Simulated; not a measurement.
**Mo (Im-3m) as a conductor: channels at the Fermi level**

Aim: how many channels does Mo (Im-3m) offer at the Fermi level along one axis?

Main program and level: unnamed code; plane-wave DFT, PBE, norm-conserving files; ballistic transport by layer matching (Landauer), zero bias.

Most raw output is cut from this account.

### Step 1. The starting structure

Symmetry: Im-3m, No. 229, cubic system. The conventional cell has a = 3.147 Å, b = 3.147 Å, c = 3.147 Å, α = 90.00°, β = 90.00°, γ = 90.00°. Mo has 8 Mo at 2.73 Å nearest.

### Step 2. The bulk crystal

A single point of the primitive cell comes first: the pressure and the density of states show where the cell and the Fermi level stand, and the states by energy give velocity sums over the whole Fermi surface.

Input file input.yaml:

```yaml
crystal:
  lattice:
    - [-1.573415, 1.573415, 1.573415]
    - [1.573415, -1.573415, 1.573415]
    - [1.573415, 1.573415, -1.573415]
  atoms:
    - { symbol: Mo, position: [0.0, 0.0, 0.0] }
hamiltonian:
  xc: pbe
  pseudopotentials: { kind: nc }
scf:
  occupations: { method: fermi_dirac, width: 0.05 }
kpoints:
  mp_grid: { grid: [18, 18, 18] }
output:
  states_by_energy: { minimum_broadening: 0.025 }
  dos: { projected: false, e_range: [-8, 6], de: 0.05 }
  forces: true
  stress: true
```

Command:

```sh
dft run input.yaml --threads 2 --pin off --max-ram 4096MiB --backend cpu --events-out ev --progress --plain --runs-dir out
```

Elapsed: 2.5 min, on 2 threads of Arm Neoverse N1, shared host; peak memory 0.67 GiB; 4.3 min of CPU time.

Numbers from this step:

| Item | Value |
| --- | --- |
| free energy | -1911.8470 eV |
| energy at zero smearing | -1911.8446 eV |
| Fermi energy | 21.48 eV |
| pressure | 3.531 GPa |

Cut short of the highest computed levels, where the bands run out. Table of density of states by energy, zero at the Fermi level; read off at these points:

energy (eV), density of states (states/eV a cell) and a bar:
```
   -7.250       0.00 
   -7.000       0.03 
   -6.750       0.04 
   -6.500       0.06 #
   -6.250       0.07 #
   -6.000       0.09 #
   -5.750       0.11 #
   -5.500       0.14 ##
   -5.250       0.49 #####
   -5.000       1.00 ###########
   -4.750       1.10 ############
   -4.500       1.27 ##############
   -4.250       1.49 #################
   -4.100       1.55 #################
   -4.000       1.47 ################
   -3.750       1.15 #############
   -3.500       0.48 #####
   -3.250       1.53 #################
   -3.000       2.57 #############################
   -2.750       1.36 ###############
   -2.500       0.98 ###########
   -2.250       0.81 #########
   -2.000       1.09 ############
   -1.750       2.34 ##########################
   -1.700       2.69 ##############################
   -1.500       1.48 ################
   -1.250       0.73 ########
   -1.000       0.58 ######
   -0.750       0.51 ######
   -0.500       0.51 ######
   -0.250       0.51 ######
    0.000       0.58 ######
    0.250       0.85 #########
    0.500       1.01 ###########
    0.750       1.06 ############
    1.000       1.30 ###############
    1.250       1.41 ################
    1.500       1.32 ###############
    1.650       1.74 ###################
    1.750       1.48 #################
    2.000       1.38 ###############
    2.250       1.81 ####################
```

The pressure of 3.5 GPa shows that this functional would expand the cell, by an amount that the stiffness sets; the lattice is kept as given.

### Step 3. Current along the normal of (100)

The cell is set up so that its first two vectors span the (100) plane. A perfect crystal passes every channel, so the count of right-moving states at the Fermi level is the result. The mesh across the current, 26×26, is finer than the density's, because channels open and close sharply across the zone. Energies from -0.27 to 0.27 eV in steps of 0.036 eV cover the slope of the Fermi function at 300 K, so the program can form a conductance.

System of this step: Mo. It takes space group Im-3m (No. 229, cubic). The conventional cell has a = 3.147 Å, b = 3.147 Å, c = 3.147 Å, α = 90.00°, β = 90.00°, γ = 90.00°. Nearest to Mo lie 8 Mo at 2.73 Å. built on the (1 0 0) plane.

input.yaml, the sections that differ from step 2:

```yaml
crystal:
  lattice:
    - [3.14683, 0.0, 0.0]
    - [0.0, 3.14683, 0.0]
    - [0.0, 0.0, 3.14683]
  atoms:
    - { symbol: Mo, position: [0.0, 0.0, 0.0] }
    - { symbol: Mo, position: [0.5, 0.5, 0.5] }
kpoints:
  mp_grid: { grid: [13, 13, 13] }
output:
  transmission:
    leads: [[0, 0]]
    kmesh: [26, 26]
    e_range: [-0.27, 0.27]
    de: 0.036
# hamiltonian, scf: as in step 2
```

Run time: 35 min. Hardware: 2 threads; peak memory 0.45 GiB; 48 min of CPU time.

Numbers from this step:

| Item | Value |
| --- | --- |
| free energy | -3823.6980 eV |
| energy at zero smearing | -3823.6933 eV |
| Fermi energy | 21.49 eV |
| cell area | 9.903 Å² |
| ballistic conductance of the lead | 1.27e15 S/m² |
| estimated errors of the lead's conductance | 0, 4.5, 0.1 % (band edges, k-mesh, distance from neutral) |
| lead conductance per cell | 1.621 G₀ |

Per spin. The open channels, zone mean, lead by energy, zero at the Fermi level:

| energy (eV) | open channels, zone mean, lead |
| --- | --- |
| -0.270 | 1.58 |
| -0.234 | 1.59 |
| -0.198 | 1.59 |
| -0.162 | 1.59 |
| -0.126 | 1.61 |
| -0.090 | 1.64 |
| -0.054 | 1.64 |
| -0.018 | 1.60 |
| 0.018 | 1.61 |
| 0.054 | 1.70 |
| 0.090 | 1.68 |
| 0.126 | 1.71 |
| 0.162 | 1.85 |
| 0.198 | 1.92 |
| 0.234 | 1.94 |
| 0.270 | 2.09 |

Open channels over k1 and k2. At -0.0180 eV from the Fermi level (the log's summary may quote the solved energy on the other side of it).

Ten even steps from '0' (0.00) to '9' (4.00):
```
55520000059999999500000255
55520000057999997500000255
52220000002799972000000222
00000000002577752000000000
00000000002777772000000000
00000000022577752200000000
00000000225555555220000000
50000002255555555522000000
55500022555555555552200055
99722225559999999555222279
99975755559999999555575799
99997775559999999555777999
99997775559999999555777999
99997775559999999555777999
99975755559999999555575799
99722225559999999555222279
55500022555555555552200055
50000002255555555522000000
00000000225555555220000000
00000000022577752200000000
00000000002777772000000000
00000000002577752000000000
52220000002799972000000222
55520000057999997500000255
55520000059999999500000255
55550000559999999550000555
```
Columns: k1 (b1) from -0.5 to 0.462; rows upwards: k2 (b2) from -0.5 to 0.462.

K parallel (0, 0); listed up to 1.5 Å⁻¹. Im kz of the slowest decaying states against energy, zero at the Fermi level:

| energy (eV) | decay 1 (Å⁻¹) | decay 2 (Å⁻¹) | decay 3 (Å⁻¹) |
| --- | --- | --- | --- |
| -0.270 | 0.443 | 0.718 | 0.781 |
| -0.234 | 0.444 | 0.723 | 0.774 |
| -0.198 | 0.444 | 0.727 | 0.768 |
| -0.162 | 0.445 | 0.731 | 0.761 |
| -0.126 | 0.446 | 0.735 | 0.754 |
| -0.090 | 0.446 | 0.739 | 0.747 |
| -0.054 | 0.447 | 0.740 | 0.743 |
| -0.018 | 0.448 | 0.733 | 0.747 |
| 0.018 | 0.448 | 0.726 | 0.750 |
| 0.054 | 0.449 | 0.718 | 0.754 |
| 0.090 | 0.449 | 0.711 | 0.757 |
| 0.126 | 0.450 | 0.703 | 0.760 |
| 0.162 | 0.450 | 0.696 | 0.763 |
| 0.198 | 0.450 | 0.688 | 0.766 |
| 0.234 | 0.451 | 0.680 | 0.769 |
| 0.270 | 0.451 | 0.672 | 0.772 |

The program's largest error estimate for it is 4.5 %, from the k-mesh.

By hand: G/A = G0 N/A = 7.748×10⁻⁵ S × 1.621 / 9.903×10⁻²⁰ m² = 1.27×10¹⁵ S/m², with N the thermal mean of the channels per spin.

### Step 4. Current along the normal of (110)

The cell is set up so that its first two vectors span the (110) plane. A perfect crystal passes every channel, so the count of right-moving states at the Fermi level is the result.

This run holds the same structure in another cell (a 3.147 → 2.725 Å, b 3.147 → 2.725 Å, c 3.147 → 4.450 Å, γ 90.0 → 109.5°).

input.yaml, the sections that differ from step 3:

```yaml
crystal:
  lattice:
    - [2.7252347214, 0.0, 0.0]
    - [-0.9084115738, 2.5693759358, 0.0]
    - [0.0, 0.0, 4.4502896645]
  atoms:
    - { symbol: Mo, position: [0.0, 0.0, 0.0] }
    - { symbol: Mo, position: [0.5, 0.5, 0.5] }
kpoints:
  mp_grid: { grid: [15, 15, 9] }
output:
  transmission:
    leads: [[0, 0]]
    kmesh: [32, 32]
    e_range: [-0.27, 0.27]
    de: 0.036
# hamiltonian, scf: as in step 3
```

Wall time 31 min (2 threads); peak memory 0.6 GiB.

The run was cut off at the time limit after its SCF cycle had converged; no result of it is taken.

The program's message: “Error: SIGTERM received: cancelled by the caller after 2266 completed steps of the transmission, in an analysis behind the self-consistent cycle: that cycle's result was reported, and what else the de …”

### Step 5. Current along the normal of (111)

The cell is set up so that its first two vectors span the (111) plane. A perfect crystal passes every channel, so the count of right-moving states at the Fermi level is the result.

System of this step: Mo. Symmetry: Im-3m, No. 229, cubic system. The conventional cell has a = 3.147 Å, b = 3.147 Å, c = 3.147 Å, α = 90.00°, β = 90.00°, γ = 90.00°. Nearest to Mo lie 8 Mo at 2.73 Å. built on the (1 1 1) plane.

Input file input.yaml:

```yaml
crystal:
  lattice:
    - [4.4502896645, 0.0, 0.0]
    - [-2.2251448322, 3.8540639036, 0.0]
    - [0.0, 0.0, 2.7252347214]
  atoms:
    - { symbol: Mo, position: [0.0, 0.0, 0.0] }
    - { symbol: Mo, position: [0.3333333333, 0.6666666667, 0.3333333333] }
    - { symbol: Mo, position: [0.6666666667, 0.3333333333, 0.6666666667] }
hamiltonian:
  xc: pbe
  pseudopotentials: { kind: nc }
scf:
  occupations: { method: fermi_dirac, width: 0.05 }
kpoints:
  mp_grid: { grid: [10, 10, 14] }
output:
  transmission:
    leads: [[0, 0]]
    kmesh: [22, 22]
    e_range: [-0.27, 0.27]
    de: 0.036
```

The job ended after 30 min (2 threads; peak memory 1.1 GiB).

The run was cut off at the time limit after its SCF cycle had converged; no result of it is taken.

### Step 6. Sums over the Fermi surface

This step: plane-wave DFT, PBE, norm-conserving files; ballistic transport by layer matching (Landauer), zero bias; Drude sums at 300 K from the states by energy.

Numbers from this step:

* neutral level: -4.41e-5 eV from the run's Fermi level
* DOS at the Fermi level: 0.5921 states/eV a cell
* DOS at the Fermi level per atom: 0.5921 states/eV an atom
* plasma energies: 8.674, 8.674, 8.674 eV
* r.m.s. Fermi speed: 870449 m/s
* resistivity × relaxation time, principal values: 6.50e-22, 6.50e-22, 6.50e-22 Ω m s
* resistivity × relaxation time: 6.50e-22 Ω m s

Conductivity over relaxation time, 300 K, Cartesian axes of the cell (S/(m s)):

```
1537640000000000000000                  -2058                   2058
                 -2058 1537640000000000000000                   2058
                  2058                   2058 1537640000000000000000
```

The density of states, thermal kernel of 300 K by energy, zero at the neutral level; read off at these points:

| energy (eV) | density of states, thermal kernel of 300 K (states/eV a cell) |
| --- | --- |
| -1.50 | 1.43 |
| -1.40 | 1.09 |
| -1.30 | 0.776 |
| -1.20 | 0.684 |
| -1.10 | 0.628 |
| -1.00 | 0.588 |
| -0.90 | 0.558 |
| -0.80 | 0.537 |
| -0.65 | 0.518 |
| -0.55 | 0.513 |
| -0.45 | 0.512 |
| -0.35 | 0.518 |
| -0.25 | 0.529 |
| -0.15 | 0.547 |
| -0.05 | 0.574 |
| 0.00 | 0.592 |
| 0.05 | 0.618 |
| 0.15 | 0.759 |
| 0.25 | 0.900 |
| 0.35 | 0.929 |
| 0.45 | 0.955 |
| 0.55 | 0.984 |
| 0.65 | 1.02 |
| 0.80 | 1.08 |
| 0.90 | 1.15 |
| 1.00 | 1.25 |
| 1.10 | 1.33 |
| 1.15 | 1.33 |
| 1.20 | 1.32 |
| 1.30 | 1.31 |
| 1.40 | 1.28 |
| 1.50 | 1.32 |

Table of squared plasma energy, xx = yy = zz by chemical potential, zero at the neutral level:

| chemical potential (eV) | squared plasma energy, xx = yy = zz (eV²) |
| --- | --- |
| -1.50 | 96.2 |
| -1.40 | 91.8 |
| -1.35 | 89.9 |
| -1.25 | 87.1 |
| -1.20 | 85.9 |
| -1.10 | 83.6 |
| -1.00 | 81.6 |
| -0.95 | 80.6 |
| -0.85 | 79.0 |
| -0.75 | 77.6 |
| -0.70 | 77.1 |
| -0.60 | 76.1 |
| -0.55 | 75.7 |
| -0.45 | 75.1 |
| -0.35 | 74.7 |
| -0.30 | 74.6 |
| -0.20 | 74.6 |
| -0.10 | 74.8 |
| -0.05 | 75.0 |
| 0.00 | 75.2 |
| 0.05 | 75.6 |
| 0.10 | 76.2 |
| 0.20 | 79.4 |
| 0.30 | 84.6 |
| 0.35 | 87.1 |
| 0.45 | 91.6 |
| 0.55 | 95.5 |
| 0.60 | 97.2 |
| 0.70 | 100 |
| 0.75 | 101 |
| 0.85 | 103 |
| 0.95 | 104 |
| 1.00 | 104 |
| 1.10 | 103 |
| 1.20 | 101 |
| 1.25 | 99.9 |
| 1.35 | 96.8 |
| 1.40 | 94.9 |
| 1.50 | 91.3 |

The last column is rho x lambda for a spherical Fermi surface alone. Sharvin, by row:

```csv
run,G per area (S/m²),0.75 / (G per area) (Ω m²)
hkl100,1.27e15,5.91e-16
```

### Step 7. Outcome

```
Sharvin conductance along the normal of (100) : 1.3e15 S/m²
DOS at the Fermi level per atom               : 0.592 states/eV an atom
r.m.s. Fermi speed                            : 8.7e5 m/s
resistivity × relaxation time                 : 6.5e-22 Ω m s
```

What this shows: Mo (Im-3m) conducts ballistically at 1.3×10¹⁵ S/m² along the one direction obtained, near copper's free-electron value, G0 k_F²/4π = 1.14×10¹⁵ S/m² for k_F = 1.36 Å⁻¹. One direction alone gave a result, so an average ρλ isn't obtained. The principal plasma energies differ by 0 %, so the anisotropy is slight. Not obtained: the (110), (111) direction, whose run ended before the conductance. With the measured resistivity, 5.52 µΩ cm at 300 K (CRC Handbook of Chemistry and Physics, 84th ed., 2003, Electrical Resistivity of Pure Metals), ρτ gives a relaxation time of 12 fs and a mean free path near 10 nm. A ballistic conductance counts channels; it says nothing of how often electrons scatter.

[Logs are printed without paths, hosts, clocks, repeated set-up lines and the standing remarks that a program may print on its own settings, such as how far it seeks lower states.]

[Hosts, paths, dates, database ids (printed as entryN), source tags and the programs' standing remarks are cut or masked in the printed files.]
